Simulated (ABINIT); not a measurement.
# RbBr (Pm-3m): a self-consistent loop beyond G0W0, cycle by cycle, part 3 of 3

Wanted: G0W0 and self-consistent gaps of RbBr (Pm-3m), with the cost of the cycles.

ABINIT 10.8.3; LDA and many-body steps on it, plane waves. Known limits of the many-body steps: not at the basis limit; no spin-orbit coupling; coarse k mesh.

So far. Step 11 (QSGW, cycle 3): Against the cycle before, the gap moves by −0.031 eV.

## Step 14: QSGW, cycle 4

This step: QSGW on LDA, plane waves, norm-conserving pseudopotentials.

run.abi

```
acell 3*1.0 Angstrom
rprim 
  4.126077300000 0.000000000000 0.000000000000
  0.000000000000 4.126077300000 0.000000000000
  0.000000000000 0.000000000000 4.126077300000
ntypat 2
znucl 37 35
natom 2
typat 1 2
xred 
  0.000000000000 0.000000000000 0.000000000000
  0.500000000000 0.500000000000 0.500000000000
pp_dirpath "pseudos"
pseudos "Rb.upf, Br.upf"
ecut 18
ngkpt 4 4 4
nshiftk 1
shiftk 0 0 0
kptopt 1
chksymbreak 0
istwfk *1
occopt 1
irdwfk 1
optdriver 4
nband 36
gwcalctyp 28
ecutsigx 18
symsigma 0
nkptgw 10
kptgw 
  0.0000000000 0.0000000000 0.0000000000
  0.2500000000 0.0000000000 0.0000000000
  0.5000000000 0.0000000000 0.0000000000
  0.2500000000 0.2500000000 0.0000000000
  0.5000000000 0.2500000000 0.0000000000
  0.5000000000 0.5000000000 0.0000000000
  0.2500000000 0.2500000000 0.2500000000
  0.5000000000 0.2500000000 0.2500000000
  0.5000000000 0.5000000000 0.2500000000
  0.5000000000 0.5000000000 0.5000000000
bdgw 
  1 14
  1 14
  1 14
  1 14
  1 14
  1 14
  1 14
  1 14
  1 14
  1 14
ecuteps 3.2
irdscr 1
ppmodel 1
irdqps 1
indata_prefix "in"
outdata_prefix "out"
tmpdata_prefix "tmp"
```

Command:

```sh
$ OMP_NUM_THREADS=1 mpirun -n 4 abinit run.abi > log
```

Numbers of over 12 decimals in the logs are rounded to 6 here.

Output:

```text
.Version 10.8.3 of ABINIT. v10.8.2 released Aug 2026.

 Symmetries : space group Pm -3 m (#221); Bravais cP (primitive cubic)
[... echo of the input left out ...]
== DATASET  1 ==================================================================
-   mpi_nproc: 4, omp_nthreads: 1 (-1 if OMP is not activated)

--- !DatasetInfo
iteration_state: {dtset: 1, }
dimensions: {natom: 2, nkpt: 10, mband: 36, nsppol: 1, nspinor: 1, nspden: 1, mpw: 1750, }
cutoff_energies: {ecut:  18.0, pawecutdg:  -1.0, }
[...]
.  kptgw no:  3; Maximum DeltaE = (  -1.641  -2.024) for band index:  1
[...]
.  kptgw no:  9; Maximum DeltaE = (   0.131  -1.714) for band index:  1
.  kptgw no: 10; Maximum DeltaE = (  -1.453  -2.432) for band index:  1

== END DATASET(S) ==============================================================
================================================================================

 -outvars: echo values of variables after computation  --------
           etotal      0.0000000000E+00
            nband          36
             nkpt          10
          spgroup         221
 [... the other variables as echoed above ...]

 Calculation completed.
```

The job ended after 43 s (4 MPI ranks of Arm Neoverse V1, shared host; peak memory 0.62 GiB; 2.9 min of CPU time).

This step gave:

```
quasiparticle gap on the mesh                         : 7.111 eV
gap of the density functional on the mesh             : 3.673 eV
k of the valence top                                  : 0.5, 0.5, 0
k of the conduction bottom                            : 0, 0, 0
least direct quasiparticle gap on the computed points : 7.301 eV
```

Against the cycle before, the gap moves by +0.067 eV.

## Step 15: Screening, 4×4×4 mesh, 36 bands, screening to 87.1 eV

This step: RPA screening on LDA, plane waves, norm-conserving pseudopotentials.

run.abi

```
acell 3*1.0 Angstrom
rprim 
  4.126077300000 0.000000000000 0.000000000000
  0.000000000000 4.126077300000 0.000000000000
  0.000000000000 0.000000000000 4.126077300000
ntypat 2
znucl 37 35
natom 2
typat 1 2
xred 
  0.000000000000 0.000000000000 0.000000000000
  0.500000000000 0.500000000000 0.500000000000
pp_dirpath "pseudos"
pseudos "Rb.upf, Br.upf"
ecut 18
ngkpt 4 4 4
nshiftk 1
shiftk 0 0 0
kptopt 1
chksymbreak 0
istwfk *1
occopt 1
irdwfk 1
optdriver 3
nband 36
ecuteps 3.2
inclvkb 2
awtr 1
symchi 1
gwcalctyp 28
mbpt_sciss 3.704 eV
nqptdm 1
qptdm 
  0 0 0
indata_prefix "in"
outdata_prefix "out"
tmpdata_prefix "tmp"
```

Output:

```text
.Version 10.8.3 of ABINIT. v10.8.2 released Aug 2026.

 Symmetries : space group Pm -3 m (#221); Bravais cP (primitive cubic)
[... echo of the input left out ...]
== DATASET  1 ==================================================================
-   mpi_nproc: 4, omp_nthreads: 1 (-1 if OMP is not activated)

--- !DatasetInfo
iteration_state: {dtset: 1, }
dimensions: {natom: 2, nkpt: 10, mband: 36, nsppol: 1, nspinor: 1, nspden: 1, mpw: 1750, }
cutoff_energies: {ecut:  18.0, pawecutdg:  -1.0, }
[...]
[... chi0 elements left out ...]
 For q-point:  0.000010 0.000020 0.000030
  dielectric constant =   2.3466
  dielectric constant without local fields =   2.6694

  Average fulfillment of the sum rule on Im[epsilon] for q-point    1 :     64.49  [%]
[... wings left out ...]
== END DATASET(S) ==============================================================
================================================================================

 -outvars: echo values of variables after computation  --------
           etotal      0.0000000000E+00
            nband          36
             nkpt          10
          spgroup         221
 [... the other variables as echoed above ...]

 Calculation completed.
```

Run time: 2.9 s. Hardware: 4 MPI ranks; peak memory 0.11 GiB.

Numbers from this step:

```yaml
eps_infinity_with_local_fields_on_this_mesh_along_the_program_s_q_direction: 2.347
the_same_without_local_fields: 2.669
plasma_frequency: 17.72 eV
plane_waves_in_the_screening_matrix: 123
```

This screening uses the functional's bands under a rigid shift, the mean opening of the cycle before.

## Step 16: Screening, 4×4×4 mesh, 36 bands, screening to 87.1 eV

This step: RPA screening on LDA from quasiparticle energies and orbitals, plane waves, norm-conserving pseudopotentials.

run.abi, as its differences from that of step 15:

```diff
@@ -29,7 +29,15 @@
 symchi 1
+irdqps 1
 gwcalctyp 28
-mbpt_sciss 3.704 eV
-nqptdm 1
+nqptdm 9
 qptdm 
-  0 0 0
+  0.2500000000 0.0000000000 0.0000000000
+  0.5000000000 0.0000000000 0.0000000000
+  0.2500000000 0.2500000000 0.0000000000
+  0.5000000000 0.2500000000 0.0000000000
+  0.5000000000 0.5000000000 0.0000000000
+  0.2500000000 0.2500000000 0.2500000000
+  0.5000000000 0.2500000000 0.2500000000
+  0.5000000000 0.5000000000 0.2500000000
+  0.5000000000 0.5000000000 0.5000000000
 indata_prefix "in"
```

mrgscr.stdin

```
2
merged
q0_SCR
out_SCR
1
```

Command:

```sh
$ OMP_NUM_THREADS=1 mpirun -n 4 abinit run.abi > log; mrgscr < mrgscr.stdin
```

Output:

```text
.Version 10.8.3 of ABINIT. v10.8.2 released Aug 2026.

 Symmetries : space group Pm -3 m (#221); Bravais cP (primitive cubic)
[... echo of the input left out ...]
== DATASET  1 ==================================================================
-   mpi_nproc: 4, omp_nthreads: 1 (-1 if OMP is not activated)

--- !DatasetInfo
iteration_state: {dtset: 1, }
dimensions: {natom: 2, nkpt: 10, mband: 36, nsppol: 1, nspinor: 1, nspden: 1, mpw: 1750, }
cutoff_energies: {ecut:  18.0, pawecutdg:  -1.0, }
[...]
q-point number  1        q = ( 0.250000, 0.000000, 0.000000) [r.l.u.]
--------------------------------------------------------------------------------
[... chi0 elements left out ...]
  Average fulfillment of the sum rule on Im[epsilon] for q-point    2 :     99.39  [%]

--------------------------------------------------------------------------------
  q-point number  2        q = ( 0.500000, 0.000000, 0.000000) [r.l.u.]
--------------------------------------------------------------------------------
[... chi0 elements left out ...]
  Average fulfillment of the sum rule on Im[epsilon] for q-point    3 :     84.74  [%]

 [... 7 further q-points ...]
```

Elapsed: 6.3 s, on 4 MPI ranks; peak memory 0.4 GiB; 25 s of CPU time.

This step gave:

```yaml
plasma_frequency: 17.72 eV
plane_waves_in_the_screening_matrix: 123
```

This screening reads the quasiparticle levels of the cycle before.

## Step 17: QSGW, cycle 5

This step: QSGW on LDA, plane waves, norm-conserving pseudopotentials.

run.abi, as its differences from that of step 16:

```diff
@@ -23,12 +23,10 @@
 irdwfk 1
-optdriver 3
+optdriver 4
 nband 36
-ecuteps 3.2
-inclvkb 2
-awtr 1
-symchi 1
-irdqps 1
 gwcalctyp 28
-nqptdm 9
-qptdm 
+ecutsigx 18
+symsigma 0
+nkptgw 10
+kptgw 
+  0.0000000000 0.0000000000 0.0000000000
   0.2500000000 0.0000000000 0.0000000000
@@ -42,2 +40,17 @@
   0.5000000000 0.5000000000 0.5000000000
+bdgw 
+  1 14
+  1 14
+  1 14
+  1 14
+  1 14
+  1 14
+  1 14
+  1 14
+  1 14
+  1 14
+ecuteps 3.2
+irdscr 1
+ppmodel 1
+irdqps 1
 indata_prefix "in"
```

Command:

```sh
$ OMP_NUM_THREADS=1 mpirun -n 4 abinit run.abi > log
```

Output:

```text
.Version 10.8.3 of ABINIT. v10.8.2 released Aug 2026.

 Symmetries : space group Pm -3 m (#221); Bravais cP (primitive cubic)
[... echo of the input left out ...]
== DATASET  1 ==================================================================
-   mpi_nproc: 4, omp_nthreads: 1 (-1 if OMP is not activated)

--- !DatasetInfo
iteration_state: {dtset: 1, }
dimensions: {natom: 2, nkpt: 10, mband: 36, nsppol: 1, nspinor: 1, nspden: 1, mpw: 1750, }
cutoff_energies: {ecut:  18.0, pawecutdg:  -1.0, }
[...]
.  kptgw no:  3; Maximum DeltaE = (   1.602   0.102) for band index:  1
[...]
.  kptgw no:  9; Maximum DeltaE = (  -0.825  -2.441) for band index:  1
.  kptgw no: 10; Maximum DeltaE = (   1.479  -0.159) for band index:  1

== END DATASET(S) ==============================================================
================================================================================

 -outvars: echo values of variables after computation  --------
           etotal      0.0000000000E+00
            nband          36
             nkpt          10
          spgroup         221
 [... the other variables as echoed above ...]

 Calculation completed.
```

Wall time 43 s (4 MPI ranks); peak memory 0.62 GiB.

Numbers from this step:

```
quasiparticle gap on the mesh                         : 7.084 eV
gap of the density functional on the mesh             : 3.673 eV
k of the valence top                                  : 0.5, 0.5, 0
k of the conduction bottom                            : 0, 0, 0
least direct quasiparticle gap on the computed points : 7.278 eV
```

Against the cycle before, the gap moves by −0.027 eV.

## Step 18: Screening, 4×4×4 mesh, 36 bands, screening to 87.1 eV

This step: RPA screening on LDA, plane waves, norm-conserving pseudopotentials.

run.abi

```
acell 3*1.0 Angstrom
rprim 
  4.126077300000 0.000000000000 0.000000000000
  0.000000000000 4.126077300000 0.000000000000
  0.000000000000 0.000000000000 4.126077300000
ntypat 2
znucl 37 35
natom 2
typat 1 2
xred 
  0.000000000000 0.000000000000 0.000000000000
  0.500000000000 0.500000000000 0.500000000000
pp_dirpath "pseudos"
pseudos "Rb.upf, Br.upf"
ecut 18
ngkpt 4 4 4
nshiftk 1
shiftk 0 0 0
kptopt 1
chksymbreak 0
istwfk *1
occopt 1
irdwfk 1
optdriver 3
nband 36
ecuteps 3.2
inclvkb 2
awtr 1
symchi 1
gwcalctyp 28
mbpt_sciss 3.679 eV
nqptdm 1
qptdm 
  0 0 0
indata_prefix "in"
outdata_prefix "out"
tmpdata_prefix "tmp"
```

Output:

```text
.Version 10.8.3 of ABINIT. v10.8.2 released Aug 2026.

 Symmetries : space group Pm -3 m (#221); Bravais cP (primitive cubic)
[... echo of the input left out ...]
== DATASET  1 ==================================================================
-   mpi_nproc: 4, omp_nthreads: 1 (-1 if OMP is not activated)

--- !DatasetInfo
iteration_state: {dtset: 1, }
dimensions: {natom: 2, nkpt: 10, mband: 36, nsppol: 1, nspinor: 1, nspden: 1, mpw: 1750, }
cutoff_energies: {ecut:  18.0, pawecutdg:  -1.0, }
[...]
[... chi0 elements left out ...]
 For q-point:  0.000010 0.000020 0.000030
  dielectric constant =   2.3490
  dielectric constant without local fields =   2.6726

  Average fulfillment of the sum rule on Im[epsilon] for q-point    1 :     64.42  [%]
[... wings left out ...]
== END DATASET(S) ==============================================================
================================================================================

 -outvars: echo values of variables after computation  --------
           etotal      0.0000000000E+00
            nband          36
             nkpt          10
          spgroup         221
 [... the other variables as echoed above ...]

 Calculation completed.
```

The job ended after 2.9 s (4 MPI ranks; peak memory 0.11 GiB).

This step gave:

| Item | Value |
| --- | --- |
| ε∞ with local fields, on this mesh, along the program's q direction | 2.349 |
| the same without local fields | 2.673 |
| plasma frequency | 17.72 eV |
| plane waves in the screening matrix | 123 |

This screening uses the functional's bands under a rigid shift, the mean opening of the cycle before.

## Step 19: Screening, 4×4×4 mesh, 36 bands, screening to 87.1 eV

This step: RPA screening on LDA from quasiparticle energies and orbitals, plane waves, norm-conserving pseudopotentials.

run.abi, as its differences from that of step 18:

```diff
@@ -29,7 +29,15 @@
 symchi 1
+irdqps 1
 gwcalctyp 28
-mbpt_sciss 3.679 eV
-nqptdm 1
+nqptdm 9
 qptdm 
-  0 0 0
+  0.2500000000 0.0000000000 0.0000000000
+  0.5000000000 0.0000000000 0.0000000000
+  0.2500000000 0.2500000000 0.0000000000
+  0.5000000000 0.2500000000 0.0000000000
+  0.5000000000 0.5000000000 0.0000000000
+  0.2500000000 0.2500000000 0.2500000000
+  0.5000000000 0.2500000000 0.2500000000
+  0.5000000000 0.5000000000 0.2500000000
+  0.5000000000 0.5000000000 0.5000000000
 indata_prefix "in"
```

mrgscr.stdin is that of step 16.

Command:

```sh
$ OMP_NUM_THREADS=1 mpirun -n 4 abinit run.abi > log; mrgscr < mrgscr.stdin
```

Output:

```text
.Version 10.8.3 of ABINIT. v10.8.2 released Aug 2026.

 Symmetries : space group Pm -3 m (#221); Bravais cP (primitive cubic)
[... echo of the input left out ...]
== DATASET  1 ==================================================================
-   mpi_nproc: 4, omp_nthreads: 1 (-1 if OMP is not activated)

--- !DatasetInfo
iteration_state: {dtset: 1, }
dimensions: {natom: 2, nkpt: 10, mband: 36, nsppol: 1, nspinor: 1, nspden: 1, mpw: 1750, }
cutoff_energies: {ecut:  18.0, pawecutdg:  -1.0, }
[...]
q-point number  1        q = ( 0.250000, 0.000000, 0.000000) [r.l.u.]
--------------------------------------------------------------------------------
[... chi0 elements left out ...]
  Average fulfillment of the sum rule on Im[epsilon] for q-point    2 :     99.47  [%]

--------------------------------------------------------------------------------
  q-point number  2        q = ( 0.500000, 0.000000, 0.000000) [r.l.u.]
--------------------------------------------------------------------------------
[... chi0 elements left out ...]
  Average fulfillment of the sum rule on Im[epsilon] for q-point    3 :     84.73  [%]

 [... 7 further q-points ...]
```

Run time: 6.3 s. Hardware: 4 MPI ranks; peak memory 0.4 GiB.

Numbers from this step:

```
plasma frequency                    : 17.72 eV
plane waves in the screening matrix : 123
```

This screening reads the quasiparticle levels of the cycle before.

## Step 20: QSGW, cycle 6

This step: QSGW on LDA, plane waves, norm-conserving pseudopotentials.

run.abi, as its differences from that of step 19:

```diff
@@ -23,12 +23,10 @@
 irdwfk 1
-optdriver 3
+optdriver 4
 nband 36
-ecuteps 3.2
-inclvkb 2
-awtr 1
-symchi 1
-irdqps 1
 gwcalctyp 28
-nqptdm 9
-qptdm 
+ecutsigx 18
+symsigma 0
+nkptgw 10
+kptgw 
+  0.0000000000 0.0000000000 0.0000000000
   0.2500000000 0.0000000000 0.0000000000
@@ -42,2 +40,17 @@
   0.5000000000 0.5000000000 0.5000000000
+bdgw 
+  1 14
+  1 14
+  1 14
+  1 14
+  1 14
+  1 14
+  1 14
+  1 14
+  1 14
+  1 14
+ecuteps 3.2
+irdscr 1
+ppmodel 1
+irdqps 1
 indata_prefix "in"
```

Command:

```sh
$ OMP_NUM_THREADS=1 mpirun -n 4 abinit run.abi > log
```

Output:

```text
.Version 10.8.3 of ABINIT. v10.8.2 released Aug 2026.

 Symmetries : space group Pm -3 m (#221); Bravais cP (primitive cubic)
[... echo of the input left out ...]
== DATASET  1 ==================================================================
-   mpi_nproc: 4, omp_nthreads: 1 (-1 if OMP is not activated)

--- !DatasetInfo
iteration_state: {dtset: 1, }
dimensions: {natom: 2, nkpt: 10, mband: 36, nsppol: 1, nspinor: 1, nspden: 1, mpw: 1750, }
cutoff_energies: {ecut:  18.0, pawecutdg:  -1.0, }
[...]
.  kptgw no:  3; Maximum DeltaE = (  -0.701  -1.969) for band index:  1
[...]
.  kptgw no:  9; Maximum DeltaE = (   1.008  -0.222) for band index:  1
.  kptgw no: 10; Maximum DeltaE = (  -1.003  -2.649) for band index:  1

== END DATASET(S) ==============================================================
================================================================================

 -outvars: echo values of variables after computation  --------
           etotal      0.0000000000E+00
            nband          36
             nkpt          10
          spgroup         221
 [... the other variables as echoed above ...]

 Calculation completed.
```

Elapsed: 43 s, on 4 MPI ranks; peak memory 0.62 GiB; 2.8 min of CPU time.

Numbers from this step:

```
quasiparticle gap on the mesh                         : 7.094 eV
gap of the density functional on the mesh             : 3.673 eV
k of the valence top                                  : 0.5, 0.5, 0
k of the conduction bottom                            : 0, 0, 0
least direct quasiparticle gap on the computed points : 7.286 eV
```

Against the cycle before, the gap moves by +0.010 eV.

## Step 21: The runs together

Times are wall times on 4 MPI ranks of Arm Neoverse V1, shared host, good to a factor of about two. A run's time includes the screening step that it read.

```csv
run,mesh,bands,screening cutoff (eV),DFT gap (eV),gap on the mesh (eV),direct (eV),ε∞ used,time
G0W0,4×4×4,36,87.1,3.673,6.072,6.254,2.87,11 s
"QSGW, cycle 1",4×4×4,36,87.1,3.673,6.541,6.728,2.87,48 s
"QSGW, cycle 2",4×4×4,36,87.1,3.673,7.075,7.262,2.40,52 s
"QSGW, cycle 3",4×4×4,36,87.1,3.673,7.044,7.239,2.35,52 s
"QSGW, cycle 4",4×4×4,36,87.1,3.673,7.111,7.301,2.35,52 s
"QSGW, cycle 5",4×4×4,36,87.1,3.673,7.084,7.278,2.35,52 s
"QSGW, cycle 6",4×4×4,36,87.1,3.673,7.094,7.286,2.35,52 s
```

## Step 22: Summary of results

| Quantity | Value |
| --- | --- |
| G0W0 | 6.072 eV |
| QSGW, cycle 1 | 6.541 eV |
| QSGW, cycle 2 | 7.075 eV |
| QSGW, cycle 3 | 7.044 eV |
| QSGW, cycle 4 | 7.111 eV |
| QSGW, cycle 5 | 7.084 eV |
| QSGW, cycle 6 | 7.094 eV |
| known limits | not at the basis limit; no spin-orbit coupling; coarse k mesh |

Only the bands that the input lists are updated; the others, empty or deep, keep the functional's energies or take a rigid shift. QSGW ends at 7.09 eV, +1.02 eV from G0W0, after 6 cycles that took 5 min beside the first screening; the last moved the gap by 0.010 eV. Bands and cutoff are finite, so the gap is not at the basis limit. The miss can reach some tenths of an eV and take either sign; the mesh is an error of its own. The 4×4×4 mesh is coarse for this cell, which bears on the long-range parts of exchange and screening. In the updated screening the q = 0 part is built from Kohn-Sham bands under a rigid shift, the other q from the quasiparticle levels. The many-body steps are scalar-relativistic: spin-orbit coupling is not in them.

[Paths, hosts, dates, memory and timing lines, banners, echoed tables and standing remarks are left out of the program output.]

[Logs are printed without paths, hosts, clocks, repeated set-up lines and the standing remarks that a program may print on its own settings, such as how far it seeks lower states.]

[Runs of the session that timed out or met a known fault of the program may be left out.]

[Hosts, paths, dates, database ids (printed as entryN), source tags and the programs' standing remarks are cut or masked in the printed files.]

[G0W0 gaps are taken among the corrected bands and points alone; a level outside them can change the order at an edge.]

[Where the unnamed code stands beside ABINIT at settings called matched, ABINIT's density can come from a denser mesh and the files from another edition; pairs whose starting gaps differed by over 0.03 eV were left out, so agreement reads better than it is.]
